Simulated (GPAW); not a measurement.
**Li K ELNES/XANES of Li2HN (R3m) from DFT**

How do site, polarisation and core hole shape the Li K edge of Li2HN (R3m)?

Main program and level: GPAW 26.7.0; X-ray absorption from dipole matrix elements to empty bands, plane-wave PAW LDA.

### 1. Set-up

The structure is trigonal, space group R3m (No. 160). Conventional cell: a = 3.603 Å, b = 3.603 Å, c = 9.097 Å, α = 90.00°, β = 90.00°, γ = 120.00°. N has 1 H at 1.03 Å and 7 Li at 2.07 to 2.29 Å nearest. Nearest to Li lie 4 N at 2.07 to 2.29 Å and 3 H at 2.08 Å. Li has 1 H at 1.76 Å and 3 N at 2.09 Å nearest. Nearest to H lie 1 N at 1.03 Å and 4 Li at 1.76 to 2.08 Å. Farther neighbours and most contacts between anions are not listed.

Coordinates:

```
N Li H
1.0
     1.80155    1.04013    3.03234
    -1.80155    1.04013    3.03234
     0.00000   -2.08025    3.03234
N Li H
1 2 1
Direct
  0.02497 0.02497 0.02497
  0.25275 0.25275 0.25275
  0.71779 0.71779 0.71779
  0.91148 0.91148 0.91148
```

### 2. Ground state of the crystal

The ground state comes first: it tells whether the system has a gap, which decides how the excited electron is treated.

The input, scf.py:

```python
import numpy as np
from ase import Atoms
from ase.parallel import parprint, paropen
from gpaw import GPAW, PW, FermiDirac, Mixer, MixerDif, setup_paths
from gpaw.test import gen
setup_paths.insert(0, '.')
gen('Li', name='nch1s', xcname='LDA', corehole=(1, 0, 0), write_xml=True)
from gpaw.mpi import world
world.barrier()

atoms = Atoms('NLi2H',
    cell=[[1.80155085, 1.04012587, 3.03234123],
     [-1.80155085, 1.04012587, 3.03234123],
     [0, -2.08025174, 3.03234123]],
    scaled_positions=[[0.024974, 0.024974, 0.024974],
     [0.252754, 0.252754, 0.252754],
     [0.71779, 0.71779, 0.71779],
     [0.911483, 0.911483, 0.911483]],
    pbc=True)
atoms.calc = calc = GPAW(legacy_gpaw=True, mode=PW(500), xc='LDA', setups={1: 'nch1s'},
    kpts={'size': (8, 8, 8), 'gamma': True}, occupations=FermiDirac(0.05),
    charge=0, mixer=Mixer(0.1, 5, 50), maxiter=150,
    convergence={'density': 0.0001}, txt='scf.txt')
energy = atoms.get_potential_energy() + calc.get_reference_energy()
ef = calc.get_fermi_level()
out = dict(energy=energy, fermi=ef, forces=atoms.get_forces().tolist())
parprint(f'all-electron energy {energy:.4f} eV, Fermi level {ef:.4f} eV')
ev = np.array([[calc.get_eigenvalues(k, s) for k in range(len(calc.get_ibz_k_points()))] for s in range(calc.get_number_of_spins())])
out['homo'], out['lumo'], out['counts'] = ev[ev < ef].max(), ev[ev > ef].min(), sorted(set((ev < ef).sum((0, 2)).tolist()))
out['filled'] = (ev[:, 0] < ef).sum(1).tolist()
import json
with paropen('out.json', 'w') as f:
    json.dump(out, f)
```

The run is started by

```bash
> OMP_NUM_THREADS=1 mpirun -n 4 gpaw python scf.py
```

Numbers of over 12 decimals in the logs are rounded to 6 here.

The log of the run:

```text
Input parameters:
  convergence: {density: 0.0001}
  kpts: {gamma: True,
         size: (8, 8, 8)}
  maxiter: 150
  mixer: {backend: pulay,
          beta: 0.1,
          method: separate,
          nmaxold: 5,
          weight: 50}
  mode: {ecut: 500.0,
         name: pw}
  occupations: {fixmagmom: False,
                name: fermi-dirac,
                width: 0.05}
  setups: {1: nch1s}

Initialize ...

[... PAW data sets ...]

Reference energy: -1882.221002  # eV

Spin-paired calculation

[... convergence settings ...]
Symmetries present (total): 2
  [... symmetry matrices ...]

512 k-points: 8 x 8 x 8 Monkhorst-Pack grid + [1/16,1/16,1/16]
150 k-points in the irreducible part of the Brillouin zone
       k-points in crystal coordinates                weights
   0:     0.00000000    0.00000000    0.00000000          1/512
   1:     0.00000000    0.00000000    0.12500000          2/512
   2:     0.00000000    0.00000000    0.25000000          2/512
   3:     0.00000000    0.00000000    0.37500000          2/512
   4:     0.00000000    0.00000000    0.50000000          1/512
   5:     0.12500000   -0.12500000    0.00000000          2/512
   6:     0.12500000   -0.12500000    0.12500000          4/512
   7:     0.12500000   -0.12500000    0.25000000          4/512
   8:     0.12500000   -0.12500000    0.37500000          4/512
   9:     0.12500000   -0.12500000    0.50000000          2/512
          ...
 149:     0.50000000    0.50000000    0.50000000          1/512

Wave functions: Plane wave expansion
  Cutoff energy: 500.000 eV
  Number of coefficients (min, max): 858, 887
  Pulay-stress correction: 0.000000 eV/Ang^3 (de/decut=0.000000)
  Using FFTW library
  Wavefunction extrapolation:
    Improved wavefunction reuse through dual PAW basis

Occupation numbers: Fermi-Dirac:
  width: 0.0500  # eV

Eigensolver
   Davidson(niter=2)

Densities:
  Coarse grid: 20*20*20 grid
  Fine grid: 40*40*40 grid
  Total Charge: 0.000000

Density mixing:
  Method: separate
  Backend: pulay
  Linear mixing parameter: 0.1
  old densities: 5
  Width of damping distribution: 1.1
  Damping of long wavelength oscillations: 50

[... Hamiltonian set-up ...]
Number of atoms: 4
Number of atomic orbitals: 13
Number of bands in calculation: 9
Number of valence electrons: 8
Bands to converge: occupied

... initialized

Initializing position-dependent things.

Density initialized from atomic densities
Creating initial wave functions:
  9 bands from LCAO basis set

       H

       Li

       Li

       N

Atomic positions and initial magnetic moments

Positions:
   0 N      0.000000    0.000000    0.227189    ( 0.0000,  0.0000,  0.0000)
   1 Li    -0.000000    0.000000    2.299309    ( 0.0000,  0.0000,  0.0000)
   2 Li    -0.000000   -0.000000    6.529753    ( 0.0000,  0.0000,  0.0000)
   3 H     -0.000000    0.000000    8.291782    ( 0.0000,  0.0000,  0.0000)

Unit cell:
           periodic     x           y           z      points  spacing
  1. axis:    yes    1.801551    1.040126    3.032341    20     0.1476
  2. axis:    yes   -1.801551    1.040126    3.032341    20     0.1476
  3. axis:    yes    0.000000   -2.080252    3.032341    20     0.1476

  Lengths:   3.677301   3.677301   3.677301
  Angles:   58.669492  58.669492  58.669492

Effective grid spacing dv^(1/3) = 0.1621

iter:   1   -19.330384
iter:   2   -18.711646   -1.31  -0.63
iter:   3   -18.126402   -1.22  -0.73
iter:   4   -18.050311   -2.67  -1.03
iter:   5   -18.037456   -2.79  -1.37
iter:   6   -18.037684   -3.22  -2.24
iter:   7   -18.036274c  -3.65  -2.14
iter:   8   -18.036385c  -4.82  -2.90
iter:   9   -18.036265c  -4.61  -2.76
iter:  10   -18.036259c  -6.13  -3.36
iter:  11   -18.036259c  -7.21  -4.12c
iter:  12   -18.036259c  -7.40c -4.19c

Converged after 12 iterations.

Dipole moment: (0.000000, 0.000000, -4.577024) |e|*Ang

Energy contributions relative to reference atoms: (reference = -1882.221002)

Kinetic:        +13.548518
Potential:      -11.874479
External:        +0.000000
XC:             -19.643016
Entropy (-ST):   -0.000000
Local:           -0.067281
SIC:             +0.000000
--------------------------
Free energy:    -18.036259
Extrapolated:   -18.036259

Showing only first 2 kpts
 Kpt  Band  Eigenvalues  Occupancy
  0     2      1.48559    2.00000
  0     3      1.48559    2.00000
  0     4      3.88752    0.00000
  0     5      8.14371    0.00000

  1     2      0.94670    2.00000
  1     3      1.38904    2.00000
  1     4      4.33144    0.00000
  1     5      8.18561    0.00000

Fermi level: 2.46697

Gap: 2.402 eV
Transition (v -> c):
  (s=0, k=0, n=3, [0.00, 0.00, 0.00]) -> (s=0, k=0, n=4, [0.00, 0.00, 0.00])
No difference between direct/indirect transitions

Forces in eV/Ang:
  0 N     0.00000    0.00000    0.22680
  1 Li    0.00000   -0.00000   -0.02720
  2 Li    0.00000   -0.00000   -0.07789
  3 H     0.00000   -0.00000   -0.12041
Scalar-relativistic atomic LDA calculation for Li (Lithium, Z=3)
Core hole in 1s state (1s occupation: 2.0)
300 radial gridpoints.
|------------------------------------------------|
|------------------------------------------------|
[... the atom generator's iteration count ...]

Energy contributions:
-------------------------
Kinetic:       +7.239206
XC:            -1.652020
Potential:    -12.922674
-------------------------
Total:         -7.335488

state      eigenvalue         ekin         rmax
-----------------------------------------------
1s^2.0 :    -1.878344     3.502985        0.365
2s^1.0 :    -0.105610     0.233235        3.124
2p^0.0 :    -0.041382     0.137004        3.898
-----------------------------------------------
(units: Bohr and Hartree)

Generating PAW setup
Kinetic energy of the core from tauc = 7.006868
Cutoffs:
rc(s)=2.000
rc(p)=2.000
rc(d)=2.000
rc(vbar)=1.800
rc(comp)=2.000
rc(nct)=2.000

Kinetic energy of the core states: 7.005971
Charge: 0.0
Core electrons: 2.0
Valence electrons: 1.0
Pseudo-core charge: 0.168869
Shape function alpha=2.500
Pseudo-electron charge 1.164086
state    eigenvalue         norm
--------------------------------
2s(1) :    -0.105610     0.995217
*s    :     0.894390
2p(0) :    -0.041382     0.995581
*p    :     0.958618
*d    :     0.000000
--------------------------------

Diagonalizing with gridspacing h=0.050

state   all-electron     PAW
-------------------------------
2s:      -0.105610    -0.105589
2p:      -0.041382    -0.041286
*d:                    0.026692
*f:                    0.061621
-------------------------------
all-electron energy -1900.2573 eV, Fermi level 2.4670 eV
```

Elapsed: 5.7 s, on 4 MPI ranks of Arm Neoverse V2, shared host; peak memory 0.18 GiB; 22 s of CPU time.

The mesh shows a gap of 2.40 eV, so the hole is first treated in a charged cell, without the excited electron.

### 3. Spectrum without a core hole, Li atom 2

Without a hole the spectrum is the empty density of states of the right symmetry on the absorber, weighted by matrix elements. It needs only the small cell and serves as the baseline. The data set with a hole of occupation 0 only carries the core orbital.

The absorber has 1 N at 2.07 Å, 3 H at 2.08 Å and 3 N at 2.29 Å (7-fold, site symmetry 3m).

The input, xas.py:

```python
import numpy as np
from ase import Atoms
from ase.parallel import parprint, paropen
from gpaw import GPAW, PW, FermiDirac, Mixer, MixerDif, setup_paths
from gpaw.test import gen
setup_paths.insert(0, '.')
gen('Li', name='nch1s', xcname='LDA', corehole=(1, 0, 0), write_xml=True)
from gpaw.mpi import world
world.barrier()

atoms = Atoms('NLi2H',
    cell=[[1.80155085, 1.04012587, 3.03234123],
     [-1.80155085, 1.04012587, 3.03234123],
     [0, -2.08025174, 3.03234123]],
    scaled_positions=[[0.024974, 0.024974, 0.024974],
     [0.252754, 0.252754, 0.252754],
     [0.71779, 0.71779, 0.71779],
     [0.911483, 0.911483, 0.911483]],
    pbc=True)
atoms.calc = calc = GPAW(legacy_gpaw=True, mode=PW(500), xc='LDA', setups={1: 'nch1s'},
    kpts={'size': (8, 8, 8), 'gamma': True}, occupations=FermiDirac(0.02),
    charge=0, mixer=Mixer(0.1, 5, 50), maxiter=150,
    convergence={'density': 0.0001}, txt='scf.txt')
energy = atoms.get_potential_energy() + calc.get_reference_energy()
ef = calc.get_fermi_level()
out = dict(energy=energy, fermi=ef, forces=atoms.get_forces().tolist())
parprint(f'all-electron energy {energy:.4f} eV, Fermi level {ef:.4f} eV')
ev = np.array([[calc.get_eigenvalues(k, s) for k in range(len(calc.get_ibz_k_points()))] for s in range(calc.get_number_of_spins())])
out['homo'], out['lumo'], out['counts'] = ev[ev < ef].max(), ev[ev > ef].min(), sorted(set((ev < ef).sum((0, 2)).tolist()))
out['filled'] = (ev[:, 0] < ef).sum(1).tolist()

from ase.units import Ha
from gpaw.xas import dipole_matrix_elements
nb = int(calc.get_number_of_electrons() / 2) + 24
top = nb
nscf = calc.fixed_density(kpts={'size': (8, 8, 8), 'gamma': True},
    convergence={'eigenstates': 1.0}, txt='nscf.txt')
nscf.diagonalize_full_hamiltonian(nbands=nb)
cell = atoms.cell.array
ops = [cell.T @ U.T @ np.linalg.inv(cell.T) for U in nscf.wfs.kd.symmetry.op_scc]
filled = [4]  # bands filled in the ground state, by spin
E = np.arange(-25, 34, 0.1)
fwhm = np.interp(E, [4, 25], [0.9, 3.5])
Y, X, zero, highest = 0, 0, 1e9, 1e9
for spin in range(nscf.get_number_of_spins()):
    wfs = nscf.wfs
    A = dipole_matrix_elements(wfs.setups[1])
    eps = np.zeros((wfs.kd.nibzkpts, nb))
    d = np.zeros((3, A.shape[1], wfs.kd.nibzkpts, nb), complex)
    for kpt in wfs.kpt_u:
        if kpt.s == spin and 1 in kpt.P_ani:
            eps[kpt.k] = kpt.eps_n * Ha
            d[:, :, kpt.k] = (kpt.weight * wfs.nspins / 2) ** 0.5 * np.inner(A, kpt.P_ani[1])
    world.sum(eps)
    world.sum(d)
    T = np.einsum('amkn,bmkn->abkn', d, d.conj()).real
    T = sum(np.einsum('ai,ijkn,bj->abkn', R, T, R) for R in ops) / len(ops)
    empty = np.ones_like(eps, bool) & (np.arange(nb) >= filled[spin])
    zero, highest = min(zero, eps[empty].min()), min(highest, eps[:, top - 1].min())
    lines = [(eps, T, empty)] if spin == 0 else lines + [(eps, T, empty)]
for eps, T, empty in lines:
    f = np.einsum('aakn->akn', T).reshape(3, -1)
    x = eps.ravel() - zero
    w = np.interp(x, E, fwhm) / 2.35482
    g = np.exp(-0.5 * ((E[:, None] - x) / w) ** 2) / (w * (2 * np.pi) ** 0.5)
    Y = Y + (f * empty.ravel()) @ g.T
    X = X + (f * ~empty.ravel()) @ g.T
out.update(E=E.round(2).tolist(), xas=Y.tolist(), xes=X.tolist(), zero=zero, valid=highest - zero, nk=len(eps), nb=nb)
for i in range(0, len(E), 10):
    parprint(f'{E[i]:7.2f}', *(f'{v:10.3e}' for v in Y[:, i]))
import json
with paropen('out.json', 'w') as f:
    json.dump(out, f)
```

The run is started by

```bash
> OMP_NUM_THREADS=1 mpirun -n 4 gpaw python xas.py
```

The log of the run:

```text
Input parameters:
  convergence: {density: 0.0001}
  kpts: {gamma: True,
         size: (8, 8, 8)}
  maxiter: 150
  mixer: {backend: pulay,
          beta: 0.1,
          method: separate,
          nmaxold: 5,
          weight: 50}
  mode: {ecut: 500.0,
         name: pw}
  occupations: {fixmagmom: False,
                name: fermi-dirac,
                width: 0.02}
  setups: {1: nch1s}

Initialize ...

[...]
*p    :     0.958618
*d    :     0.000000
--------------------------------

Diagonalizing with gridspacing h=0.050

state   all-electron     PAW
-------------------------------
2s:      -0.105610    -0.105589
2p:      -0.041382    -0.041286
*d:                    0.026692
*f:                    0.061621
-------------------------------
all-electron energy -1900.2573 eV, Fermi level 1.9109 eV
[...]
32.00  1.686e-03  1.686e-03  1.283e-03
  33.00  1.733e-03  1.733e-03  1.228e-03
[key lines of the parts left out:]
Converged after 12 iterations.
Dipole moment: (-0.000000, 0.000000, -4.577024) |e|*Ang
Free energy:    -18.036259
Fermi level: 1.91085
```

Run time: 58 s. Hardware: 4 MPI ranks; peak memory 0.28 GiB; 3.9 min of CPU time.

The Li K spectrum, Li atom 2, no core hole (energy from the lowest empty level; intensity scaled to a mean of 1 over the first 20 eV; polarised curves are means over the symmetry-equivalent atoms):

| E (eV) | isotropic | ε ⊥ c | ε ∥ c |
| --- | --- | --- | --- |
| -2.0 | 0.00 | 0.00 | 0.00 |
| -1.0 | 0.00 | 0.00 | 0.00 |
| 0.0 | 0.03 | 0.03 | 0.02 |
| 1.0 | 0.31 | 0.37 | 0.19 |
| 2.0 | 0.52 | 0.63 | 0.31 |
| 3.0 | 0.13 | 0.14 | 0.09 |
| 4.0 | 0.58 | 0.44 | 0.85 |
| 5.0 | 0.69 | 0.46 | 1.15 |
| 6.0 | 1.81 | 2.25 | 0.94 |
| 7.0 | 2.11 | 2.69 | 0.94 |
| 8.0 | 1.42 | 1.55 | 1.17 |
| 9.0 | 1.37 | 1.23 | 1.63 |
| 10.0 | 0.71 | 0.61 | 0.92 |
| 11.0 | 0.64 | 0.54 | 0.86 |
| 12.0 | 0.78 | 0.63 | 1.08 |
| 13.0 | 0.94 | 0.76 | 1.28 |
| 14.0 | 1.37 | 1.16 | 1.80 |
| 15.0 | 1.66 | 1.50 | 1.99 |
| 16.0 | 1.49 | 1.42 | 1.61 |
| 17.0 | 1.15 | 1.16 | 1.12 |
| 18.0 | 0.93 | 0.99 | 0.80 |
| 19.0 | 0.89 | 0.97 | 0.73 |
| 20.0 | 0.88 | 0.92 | 0.79 |
| 21.0 | 0.74 | 0.73 | 0.77 |
| 22.0 | 0.59 | 0.54 | 0.68 |
| 23.0 | 0.50 | 0.44 | 0.61 |
| 24.0 | 0.46 | 0.40 | 0.58 |
| 25.0 | 0.45 | 0.41 | 0.54 |
| 26.0 | 0.45 | 0.44 | 0.48 |
| 27.0 | 0.45 | 0.47 | 0.42 |
| 28.0 | 0.43 | 0.47 | 0.37 |
| 29.0 | 0.41 | 0.44 | 0.34 |
| 30.0 | 0.38 | 0.41 | 0.33 |
| 31.0 | 0.38 | 0.40 | 0.33 |
| 32.0 | 0.38 | 0.41 | 0.31 |

Main maxima below 24 eV (height): 1.9 eV (0.53), 6.6 eV (2.32) and 15.1 eV (1.66). A K edge sees empty p states on the absorber.

The same matrix elements for filled bands give the Li K emission of Li atom 2 (ground-state approximation; energy from the lowest empty level, largest value 1):

| E (eV) | emission |
| --- | --- |
| -24.00 | 0.00 |
| -23.25 | 0.00 |
| -22.50 | 0.00 |
| -21.75 | 0.00 |
| -21.00 | 0.00 |
| -20.25 | 0.00 |
| -19.50 | 0.00 |
| -18.75 | 0.00 |
| -18.00 | 0.00 |
| -17.25 | 0.01 |
| -16.50 | 0.17 |
| -15.75 | 0.16 |
| -15.00 | 0.00 |
| -14.25 | 0.00 |
| -13.50 | 0.00 |
| -12.75 | 0.00 |
| -12.00 | 0.00 |
| -11.25 | 0.00 |
| -10.50 | 0.00 |
| -9.75 | 0.00 |
| -9.00 | 0.00 |
| -8.25 | 0.09 |
| -7.50 | 0.32 |
| -6.75 | 0.43 |
| -6.00 | 0.13 |
| -5.25 | 0.12 |
| -4.50 | 0.66 |
| -3.75 | 0.97 |
| -3.00 | 0.65 |
| -2.25 | 0.08 |
| -1.50 | 0.00 |
| -0.75 | 0.00 |
| 0.00 | 0.00 |
| 0.75 | 0.00 |
| 1.50 | 0.00 |
| 2.25 | 0.00 |
| 3.00 | 0.00 |

Emission maxima: -16.2 eV (0.26), -7.0 eV (0.46) and -3.6 eV (1.00).

(Continued in part 2 of 5.)

[Banner, clock and machine lines of the logs are left out without a mark of their own.]

[Logs are printed without paths, hosts, clocks, repeated set-up lines and the standing remarks that a program may print on its own settings, such as how far it seeks lower states.]

[Hosts, paths, dates, database ids (printed as entryN), source tags and the programs' standing remarks are cut or masked in the printed files.]

[Lists of maxima count a maximum above −3 eV only where it reaches 4 % of the highest in the window and stands out from its surroundings by 2 % of it (1.5 % where it reaches 55 %); shoulders and weaker maxima are passed over, and of the rest the first, up to two pre-edge ones and the few strongest are named.]
